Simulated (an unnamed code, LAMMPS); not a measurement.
# A frame of K+ triflate in vinylene carbonate and dimethyl carbonate and a fluorinated ether (TTE) from 300 K (149 atoms): where an added charge goes

Does an extra electron or hole in a frame of K+ triflate in vinylene carbonate and dimethyl carbonate and a fluorinated ether (TTE) from 300 K (149 atoms) stay spread out, or do the atoms trap it?

Method: Kohn-Sham DFT, PBE+D3(BJ), PAW (set soft_2), plane waves, in the unnamed code.

## 1. The starting structure

The cell holds 149 atoms: 35 F, 42 C, 28 O, 42 H, 1 S and 1 K. Its edges and angles: a = 12.605 Å, b = 12.605 Å, c = 12.605 Å, α = 90.0°, β = 90.0°, γ = 90.0°. 4 vinylene carbonate, 3 dimethyl carbonate, 4 a fluorinated ether (TTE), 1 K+, 1 triflate placed at random, at 1.44 g/cm³; overlaps pushed apart, then 10 ps at 550 K with Joung-Cheatham ions (J. Phys. Chem. B 112, 9020 (2008)); MMFF94 bonds, angles, torsions, charges and radii (Halgren, J. Comput. Chem. 17, 490 (1996)) in harmonic and 12-6 forms; charges of ions scaled by 0.8. Snapshot after 30 ps at 300 K and fixed volume.

Limits known from the start: The network of contacts between molecules at the start is that of the classical potential that made the cell, and needn't be the one that DFT or experiment would give. Only the Γ point is sampled, in a cell whose shortest periodic width is 13 Å. The liquid is relaxed first, so the results are those of a frozen frame at zero temperature.

## 2. Single point at the start

A single point comes first, to see the forces before anything moves.

input.yaml

```yaml
crystal:
  lattice:
    - [12.60533, 0.0, 0.0]
    - [0.0, 12.60533, 0.0]
    - [0.0, 0.0, 12.60533]
  atoms:
    - { symbol: F, position: [0.67915, 0.21978, 0.76499] }
    - { symbol: C, position: [0.6491, 0.20204, 0.66242] }
    - { symbol: F, position: [0.66002, 0.09557, 0.65045] }
    - { symbol: C, position: [0.72042, 0.2612, 0.57651] }
    - { symbol: F, position: [0.73063, 0.3649, 0.60659] }
    - { symbol: F, position: [0.67117, 0.25134, 0.48263] }
    - { symbol: O, position: [0.8272, 0.21452, 0.57603] }
    - { symbol: C, position: [0.87502, 0.23882, 0.47712] }
    - { symbol: C, position: [0.99084, 0.20409, 0.46611] }
    - { symbol: F, position: [0.04355, 0.25291, 0.38418] }
    - { symbol: F, position: [0.98988, 0.09864, 0.44938] }
    - { symbol: C, position: [0.05003, 0.22443, 0.57006] }
    - { symbol: F, position: [0.04858, 0.32686, 0.59732] }
    - { symbol: F, position: [0.15063, 0.19458, 0.56209] }
    - { symbol: H, position: [0.56866, 0.22475, 0.65683] }
    - { symbol: H, position: [0.82584, 0.20357, 0.41505] }
    - { symbol: H, position: [0.87314, 0.32403, 0.46537] }
    - { symbol: H, position: [0.02032, 0.17476, 0.63431] }
    - { symbol: F, position: [0.78257, 0.38121, 0.31983] }
    - { symbol: C, position: [0.72915, 0.36931, 0.22267] }
    - { symbol: F, position: [0.68513, 0.26667, 0.22066] }
    - { symbol: C, position: [0.79298, 0.388, 0.12205] }
    - { symbol: F, position: [0.85646, 0.47851, 0.13322] }
    - { symbol: F, position: [0.73398, 0.4033, 0.03634] }
    - { symbol: O, position: [0.86686, 0.30226, 0.09887] }
    - { symbol: C, position: [0.90681, 0.31554, 0.99028] }
    - { symbol: C, position: [0.99796, 0.23743, 0.96986] }
    - { symbol: F, position: [0.95837, 0.13628, 0.98106] }
    - { symbol: F, position: [0.07385, 0.26169, 0.04918] }
    - { symbol: C, position: [0.0403, 0.25585, 0.85501] }
    - { symbol: F, position: [0.95947, 0.23332, 0.78919] }
    - { symbol: F, position: [0.12208, 0.18447, 0.82607] }
    [... 111 atom lines left out ...]
    - { symbol: O, position: [0.24318, 0.36267, 0.9125] }
    - { symbol: C, position: [0.42182, 0.45247, 0.88016] }
    - { symbol: F, position: [0.36522, 0.53989, 0.84502] }
    - { symbol: F, position: [0.46443, 0.48375, 0.97217] }
    - { symbol: F, position: [0.5035, 0.44289, 0.81355] }
    - { symbol: K, position: [0.26872, 0.08426, 0.68751] }
kpoints:
  mp_grid: { grid: [1, 1, 1] }
hamiltonian:
  xc: pbe
  dispersion: d3bj
scf:
  occupations: { method: gaussian, width: 0.025 }
output:
  forces: true
```

Run with:

```
$ dft run input.yaml --threads 4 --pin off --max-ram 8192MiB --backend cpu --events-out ev --progress --plain --runs-dir out
```

Numbers of over 12 decimals in the logs are rounded to 6 here.

The log of the run:

```text
[...]
Pseudopotentials: kind: paw
Pseudopotential: F, paw, valence charge 7, recommended cutoff 420 eV (normal), F.paw
Pseudopotential: C, paw, valence charge 4, recommended cutoff 420 eV (normal), C.paw
Pseudopotential: O, paw, valence charge 6, recommended cutoff 420 eV (normal), O.paw
Pseudopotential: H, paw, valence charge 1, recommended cutoff 420 eV (normal), H.paw
Pseudopotential: S, paw, valence charge 6, recommended cutoff 420 eV (normal), S.paw
Pseudopotential: K, paw, valence charge 9, recommended cutoff 420 eV (normal), K.paw
[...]
Crystal: 149 atoms, lattice volume = 2002.916 Å³
Basis set: ecut = 420 eV, 39127 PW (Γ), exchange–correlation on 180×180×180 points (8 copies of the dense FFT grid, shifted against one another)
Bands: 468, of which v1, the nominal top of the filled ones, is band 319 counted from 1 (318 counted from 0)
Symmetry: 1 space group operations
Space group: P1 (ITA 1), of the structure as read, at distance tolerance 1.3e-4 Å
k-points: 1
[...]
Initial density: superposition of atomic densities (neutral atoms: chi_scale 0, normalization atom), corrected by the library's trained network
Initial wavefunctions: pseudopotential atomic-orbital guess
[...]
SCF iter   1: F=—  HF=-57791.517409 eV  |F-HF|=—  |Δ(HF+E_count)|=         —  Δρ=6.16e-3  dr2=7.62e-1  ethr=1.77e-3  ⟨swp⟩=5.0  Hψ=1900  notcnv=0  defer=119
preconditioner: auto → Resta (q_TF=auto, 2.255 Å⁻¹)  ε∞=2.5  [insulator: Δε(μ)=4.509 eV  Ē_g=16.897 eV  σ=0.025 eV  W_gap=1.00  n_scr=388 (ndim 8)  ℏωp=20.4 eV  f_vac=0.351  D(μ)=0.00/eV (n_scr^D=0)  ε∞_Penn≈2.5]
SCF iter   2: F=—  HF=-57791.367228 eV  |F-HF|=—  |Δ(HF+E_count)|=   1.50e-1  Δρ=3.46e-3  dr2=1.74e-1  ethr=1.19e-4  ⟨swp⟩=3.0  Hψ=814  notcnv=0  defer=143
SCF iter   3: F=—  HF=-57791.349320 eV  |F-HF|=—  |Δ(HF+E_count)|=   1.79e-2  Δρ=1.50e-3  dr2=5.56e-2  ethr=2.73e-5  ⟨swp⟩=3.0  Hψ=624  notcnv=0  defer=45
automatic band count: iteration 3 solves 370 bands in place of 468: the levels show a gap, and the empty bands left out lie too high to hold charge; the band table lists the bands solved (type scf.n_extra_bands for more)
SCF iter   4: F=—  HF=-57791.341203 eV  |F-HF|=—  |Δ(HF+E_count)|=   8.12e-3  Δρ=5.44e-4  dr2=7.12e-3  ethr=8.71e-6  ⟨swp⟩=2.0  Hψ=595  notcnv=0  defer=45
SCF iter   5: F=—  HF=-57791.339706 eV  |F-HF|=—  |Δ(HF+E_count)|=   1.50e-3  Δρ=2.56e-4  dr2=1.51e-3  ethr=1.12e-6  ⟨swp⟩=2.0  Hψ=693  notcnv=0  defer=45
[...]
SCF iter  10: F=—  HF=-57791.339612 eV  |F-HF|=—  |Δ(HF+E_count)|=   8.19e-8  Δρ=3.33e-6  dr2=2.07e-7  ethr=1.45e-10  ⟨swp⟩=2.0  Hψ=634  notcnv=0  defer=45
SCF iter  11: F=-57791.339612 eV  HF=-57791.339612 eV  |F-HF|=1.06e-8  |Δ(HF+E_count)|=   3.31e-8  Δρ=1.04e-6  dr2=2.28e-8  ethr=1.57e-11  ⟨swp⟩=4.0  Hψ=1258  notcnv=0
SCF 1 converged in 11 iterations: F = -57791.339612 eV  dr2 = 2.28e-8
[...]
SCF converged after 11 iterations
Free energy (F): -57791.339612 eV
Harris-Foulkes:  -57791.339612 eV  (|F-HF|=1.06e-8)
Internal energy: -57791.339612 eV  (E = F + TS)
E sigma→0 (E₀):  -57791.339612 eV
Fermi energy:    1.936050 eV
--- Per-component energies (eV) ---
[...]
Σ components = -57791.339612   (vs F -57791.339612, Δ=0.00e0)
--- Forces (eV/Å), atoms counted from 1 ---
  atom   1  F      0.42414090     0.72544287     0.02979863
  atom   2  C      1.78024890    -0.62280082     0.29073327
  atom   3  F     -0.21108695    -0.23936667    -0.63250990
  atom   4  C      1.68432102    -1.45655563     2.01465818
[...]
atom 149  K      0.34436261     0.20921953     0.26672570
  max |Σ_I F_I| component: 9.36e-5 eV/Å
```

Elapsed: 9.6 s, on 4 threads of AMD EPYC 9R45, shared host; peak memory 3 GiB; 36 s of CPU time.

The r.m.s. force at the start is 1.1 eV/Å.

## 3. Relaxation

With the cell held, the atoms are moved downhill towards a nearby minimum.

input.yaml

```yaml
crystal:
  lattice:
    - [12.60533, 0.0, 0.0]
    - [0.0, 12.60533, 0.0]
    - [0.0, 0.0, 12.60533]
  atoms:
    [... the 149 atom lines of step 2 ...]
kpoints:
  mp_grid: { grid: [1, 1, 1] }
hamiltonian:
  xc: pbe
  dispersion: d3bj
scf:
  occupations: { method: gaussian, width: 0.025 }
output:
  forces: true
relax:
  f_tol: 0.06
  max_steps: 150
```

The log of the run:

```text
[...]
Crystal: 149 atoms, lattice volume = 2002.916 Å³
Basis set: ecut = 420 eV, 39127 PW (Γ), exchange–correlation on 180×180×180 points (8 copies of the dense FFT grid, shifted against one another)
Bands: 468, of which v1, the nominal top of the filled ones, is band 319 counted from 1 (318 counted from 0)
Symmetry: 1 space group operations
[...]
k-points: 1
[...]
SCF iter   1: F=—  HF=-57791.517408 eV  |F-HF|=—  |Δ(HF+E_count)|=         —  Δρ=6.16e-3  dr2=7.62e-1  ethr=1.77e-3  ⟨swp⟩=5.0  Hψ=1900  notcnv=0  defer=119
[...]
SCF iter   6: F=—  HF=-57791.339642 eV  |F-HF|=—  |Δ(HF+E_count)|=   3.66e-4  Δρ=9.24e-5  dr2=1.71e-4  ethr=2.38e-7  ⟨swp⟩=2.0  Hψ=601  notcnv=0  defer=143
SCF iter   7: F=-57791.339577 eV  HF=-57791.339624 eV  |F-HF|=4.73e-5  |Δ(HF+E_count)|=   1.82e-5  Δρ=5.82e-5  dr2=6.14e-5  ethr=1.41e-8  ⟨swp⟩=3.0  Hψ=1406  notcnv=0
SCF 1 converged in 7 iterations: F = -57791.339577 eV  dr2 = 6.14e-5
[...]
relax step   1: F+E_penalty+E_count = -57791.33957691 eV  Δ(F+E_penalty+E_count) = +0.000e0 eV  max|allowed force component| = 4.765e0 eV/Å  Δτ_max = 0.0000 Å  (7 SCF iters, dr2 threshold 9.00e-5 eV, accepted)
[...]
relax step   2: F+E_penalty+E_count = -57797.46953893 eV  Δ(F+E_penalty+E_count) = -6.130e0 eV  max|allowed force component| = 1.946e0 eV/Å  Δτ_max = 0.1901 Å  (7 SCF iters, dr2 threshold 1.00e-4 eV, accepted)
[...]
relax step   3: F+E_penalty+E_count = -57798.90707266 eV  Δ(F+E_penalty+E_count) = -1.438e0 eV  max|allowed force component| = 1.593e0 eV/Å  Δτ_max = 0.1910 Å  (7 SCF iters, dr2 threshold 1.00e-4 eV, accepted)
relax step   4: F+E_penalty+E_count = -57799.52056776 eV  Δ(F+E_penalty+E_count) = -6.135e-1 eV  max|allowed force component| = 6.469e-1 eV/Å  Δτ_max = 0.1927 Å  (7 SCF iters, dr2 threshold 1.00e-4 eV, accepted)
relax step   5: F+E_penalty+E_count = -57799.85169297 eV  Δ(F+E_penalty+E_count) = -3.311e-1 eV  max|allowed force component| = 4.678e-1 eV/Å  Δτ_max = 0.1946 Å  (7 SCF iters, dr2 threshold 6.90e-5 eV, accepted)
relax step   6: F+E_penalty+E_count = -57800.07710098 eV  Δ(F+E_penalty+E_count) = -2.254e-1 eV  max|allowed force component| = 2.598e-1 eV/Å  Δτ_max = 0.1948 Å  (7 SCF iters, dr2 threshold 3.61e-5 eV, accepted)
relax step   7: F+E_penalty+E_count = -57800.23367959 eV  Δ(F+E_penalty+E_count) = -1.566e-1 eV  max|allowed force component| = 2.407e-1 eV/Å  Δτ_max = 0.1936 Å  (7 SCF iters, dr2 threshold 2.08e-5 eV, accepted)
relax step   8: F+E_penalty+E_count = -57800.35512464 eV  Δ(F+E_penalty+E_count) = -1.214e-1 eV  max|allowed force component| = 3.860e-1 eV/Å  Δτ_max = 0.1999 Å  (7 SCF iters, dr2 threshold 1.79e-5 eV, accepted)
relax step   9: F+E_penalty+E_count = -57800.44714045 eV  Δ(F+E_penalty+E_count) = -9.202e-2 eV  max|allowed force component| = 4.108e-1 eV/Å  Δτ_max = 0.1974 Å  (7 SCF iters, dr2 threshold 1.00e-4 eV, accepted)
relax step  10: F+E_penalty+E_count = -57800.50585880 eV  Δ(F+E_penalty+E_count) = -5.872e-2 eV  max|allowed force component| = 6.068e-1 eV/Å  Δτ_max = 0.1950 Å  (7 SCF iters, dr2 threshold 1.00e-4 eV, accepted)
relax step  11: F+E_penalty+E_count = -57800.55410160 eV  Δ(F+E_penalty+E_count) = -4.824e-2 eV  max|allowed force component| = 5.924e-1 eV/Å  Δτ_max = 0.1508 Å  (6 SCF iters, dr2 threshold 1.00e-4 eV, accepted)
relax step  12: F+E_penalty+E_count = -57800.60668868 eV  Δ(F+E_penalty+E_count) = -5.259e-2 eV  max|allowed force component| = 4.194e-1 eV/Å  Δτ_max = 0.1950 Å  (6 SCF iters, dr2 threshold 1.00e-4 eV, accepted)
relax step  13: F+E_penalty+E_count = -57800.64238246 eV  Δ(F+E_penalty+E_count) = -3.569e-2 eV  max|allowed force component| = 3.995e-1 eV/Å  Δτ_max = 0.1950 Å  (6 SCF iters, dr2 threshold 8.82e-5 eV, accepted)
relax step  14: F+E_penalty+E_count = -57800.66506471 eV  Δ(F+E_penalty+E_count) = -2.268e-2 eV  max|allowed force component| = 3.943e-1 eV/Å  Δτ_max = 0.1720 Å  (6 SCF iters, dr2 threshold 8.00e-5 eV, accepted)
relax step  15: F+E_penalty+E_count = -57800.68390337 eV  Δ(F+E_penalty+E_count) = -1.884e-2 eV  max|allowed force component| = 2.237e-1 eV/Å  Δτ_max = 0.0933 Å  (6 SCF iters, dr2 threshold 1.00e-4 eV, accepted)
relax step  16: F+E_penalty+E_count = -57800.70265604 eV  Δ(F+E_penalty+E_count) = -1.875e-2 eV  max|allowed force component| = 1.280e-1 eV/Å  Δτ_max = 0.0811 Å  (7 SCF iters, dr2 threshold 1.61e-5 eV, accepted)
relax step  17: F+E_penalty+E_count = -57800.71474292 eV  Δ(F+E_penalty+E_count) = -1.209e-2 eV  max|allowed force component| = 9.325e-2 eV/Å  Δτ_max = 0.1167 Å  (8 SCF iters, dr2 threshold 5.27e-6 eV, accepted)
relax step  18: F+E_penalty+E_count = -57800.72131667 eV  Δ(F+E_penalty+E_count) = -6.574e-3 eV  max|allowed force component| = 1.056e-1 eV/Å  Δτ_max = 0.0899 Å  (9 SCF iters, accepted)
relax step  19: F+E_penalty+E_count = -57800.72752565 eV  Δ(F+E_penalty+E_count) = -6.209e-3 eV  max|allowed force component| = 1.063e-1 eV/Å  Δτ_max = 0.0692 Å  (7 SCF iters, dr2 threshold 5.92e-6 eV, accepted)
relax step  20: F+E_penalty+E_count = -57800.73435361 eV  Δ(F+E_penalty+E_count) = -6.828e-3 eV  max|allowed force component| = 1.842e-1 eV/Å  Δτ_max = 0.1215 Å  (7 SCF iters, dr2 threshold 1.13e-5 eV, accepted)
relax step  21: F+E_penalty+E_count = -57800.73927995 eV  Δ(F+E_penalty+E_count) = -4.926e-3 eV  max|allowed force component| = 2.047e-1 eV/Å  Δτ_max = 0.0621 Å  (6 SCF iters, dr2 threshold 3.39e-5 eV, accepted)
relax step  22: F+E_penalty+E_count = -57800.74844051 eV  Δ(F+E_penalty+E_count) = -9.161e-3 eV  max|allowed force component| = 1.893e-1 eV/Å  Δτ_max = 0.0650 Å  (6 SCF iters, dr2 threshold 4.19e-5 eV, accepted)
relax step  23: F+E_penalty+E_count = -57800.75620054 eV  Δ(F+E_penalty+E_count) = -7.760e-3 eV  max|allowed force component| = 1.797e-1 eV/Å  Δτ_max = 0.0927 Å  (6 SCF iters, dr2 threshold 3.06e-5 eV, accepted)
relax step  24: F+E_penalty+E_count = -57800.76120703 eV  Δ(F+E_penalty+E_count) = -5.006e-3 eV  max|allowed force component| = 2.428e-1 eV/Å  Δτ_max = 0.1128 Å  (6 SCF iters, dr2 threshold 2.76e-5 eV, accepted)
relax step  25: F+E_penalty+E_count = -57800.76617396 eV  Δ(F+E_penalty+E_count) = -4.967e-3 eV  max|allowed force component| = 2.385e-1 eV/Å  Δτ_max = 0.0562 Å  (5 SCF iters, dr2 threshold 5.31e-5 eV, accepted)
relax step  26: F+E_penalty+E_count = -57800.77194655 eV  Δ(F+E_penalty+E_count) = -5.773e-3 eV  max|allowed force component| = 1.757e-1 eV/Å  Δτ_max = 0.0505 Å  (5 SCF iters, dr2 threshold 5.49e-5 eV, accepted)
relax step  27: F+E_penalty+E_count = -57800.77837015 eV  Δ(F+E_penalty+E_count) = -6.424e-3 eV  max|allowed force component| = 1.315e-1 eV/Å  Δτ_max = 0.1260 Å  (6 SCF iters, dr2 threshold 1.68e-5 eV, accepted)
relax step  28: F+E_penalty+E_count = -57800.78075318 eV  Δ(F+E_penalty+E_count) = -2.383e-3 eV  max|allowed force component| = 3.443e-1 eV/Å  Δτ_max = 0.1951 Å  (7 SCF iters, dr2 threshold 9.39e-6 eV, accepted)
relax step  29: F+E_penalty+E_count = -57800.78782467 eV  Δ(F+E_penalty+E_count) = -7.071e-3 eV  max|allowed force component| = 1.158e-1 eV/Å  Δτ_max = 0.0239 Å  (5 SCF iters, dr2 threshold 6.64e-5 eV, accepted)
relax step  30: F+E_penalty+E_count = -57800.79337821 eV  Δ(F+E_penalty+E_count) = -5.554e-3 eV  max|allowed force component| = 7.752e-2 eV/Å  Δτ_max = 0.0664 Å  (9 SCF iters, accepted)
relax step  31: F+E_penalty+E_count = -57800.80122048 eV  Δ(F+E_penalty+E_count) = -7.842e-3 eV  max|allowed force component| = 1.509e-1 eV/Å  Δτ_max = 0.1970 Å  (10 SCF iters, accepted)
relax step  32: F+E_penalty+E_count = -57800.80190223 eV  Δ(F+E_penalty+E_count) = -6.817e-4 eV  max|allowed force component| = 3.209e-1 eV/Å  Δτ_max = 0.1933 Å  (7 SCF iters, dr2 threshold 1.02e-5 eV, accepted)
relax step  33: F+E_penalty+E_count = -57800.80951040 eV  Δ(F+E_penalty+E_count) = -7.608e-3 eV  max|allowed force component| = 2.172e-1 eV/Å  Δτ_max = 0.0382 Å  (5 SCF iters, dr2 threshold 1.00e-4 eV, accepted)
relax step  34: F+E_penalty+E_count = -57800.81513325 eV  Δ(F+E_penalty+E_count) = -5.623e-3 eV  max|allowed force component| = 9.048e-2 eV/Å  Δτ_max = 0.0429 Å  (6 SCF iters, dr2 threshold 2.16e-5 eV, accepted)
relax step  35: F+E_penalty+E_count = -57800.82159817 eV  Δ(F+E_penalty+E_count) = -6.465e-3 eV  max|allowed force component| = 1.150e-1 eV/Å  Δτ_max = 0.1338 Å  (10 SCF iters, accepted)
relax step  36: F+E_penalty+E_count = -57800.82384259 eV  Δ(F+E_penalty+E_count) = -2.244e-3 eV  max|allowed force component| = 1.618e-1 eV/Å  Δτ_max = 0.1160 Å  (9 SCF iters, accepted)
relax step  37: F+E_penalty+E_count = -57800.82658809 eV  Δ(F+E_penalty+E_count) = -2.746e-3 eV  max|allowed force component| = 9.383e-2 eV/Å  Δτ_max = 0.0116 Å  (4 SCF iters, dr2 threshold 2.62e-5 eV, accepted)
relax step  38: F+E_penalty+E_count = -57800.82871712 eV  Δ(F+E_penalty+E_count) = -2.129e-3 eV  max|allowed force component| = 4.765e-2 eV/Å  Δτ_max = 0.0290 Å  (8 SCF iters, accepted)
relax step  39: F+E_penalty+E_count = -57800.83054167 eV  Δ(F+E_penalty+E_count) = -1.825e-3 eV  max|allowed force component| = 5.531e-2 eV/Å  Δτ_max = 0.0868 Å  (9 SCF iters, accepted)
[...]
relax step  40: F+E_penalty+E_count = -57800.83138328 eV  Δ(F+E_penalty+E_count) = -8.416e-4 eV  max|allowed force component| = 5.238e-2 eV/Å  Δτ_max = 0.0907 Å  (9 SCF iters, accepted)
SCF converged after 9 iterations
Free energy (F): -57800.831383 eV
[...]
Internal energy: -57800.831383 eV  (E = F + TS)
E sigma→0 (E₀):  -57800.831383 eV
Fermi energy:    1.817912 eV
[...]
Σ components = -57800.831383   (vs F -57800.831383, Δ=0.00e0)
--- Forces (eV/Å), atoms counted from 1 ---
  atom   1  F     -0.01200793    -0.01596328    -0.01262715
  atom   2  C     -0.00455444    -0.00648729     0.00916289
  atom   3  F     -0.00553605     0.02631097    -0.01303137
  atom   4  C      0.01109044    -0.01590940    -0.00588625
[...]
atom 149  K     -0.00119161    -0.00222363    -0.00190394
  max |Σ_I F_I| component: 1.44e-4 eV/Å
--- Relaxed structure (40 steps of the walk, 40 accepted, 0 SCFs on fresh bases) ---
  F+E_penalty+E_count = -57800.83138328 eV   max|allowed force component| = 5.238e-2 eV/Å
  atoms:
    - { symbol: F, position: [0.735018, 0.325418, 0.762672] }
    - { symbol: C, position: [0.686483, 0.248654, 0.703188] }
    - { symbol: F, position: [0.719886, 0.151966, 0.738944] }
    - { symbol: C, position: [0.719402, 0.261881, 0.585976] }
[...]
- { symbol: K, position: [0.273316, 0.074306, 0.679018] }
```

It took 4.5 min on 4 threads; peak memory 3 GiB; 16 min of CPU time.

The relaxation converged after 40 steps, 9.49 eV below its start, with a largest force component of 0.052 eV/Å.

[end of part 1 of 4]

[Logs are printed without paths, hosts, clocks, repeated set-up lines and the standing remarks that a program may print on its own settings, such as how far it seeks lower states.]

[Hosts, paths, dates, database ids (printed as entryN), source tags and the programs' standing remarks are cut or masked in the printed files.]

[The MMFF94 radii named for the starting cell were scaled by 0.96; in molecules described by MMFF94, hydrogen bound to N, O or S took a small fixed 12-6 site in their place.]
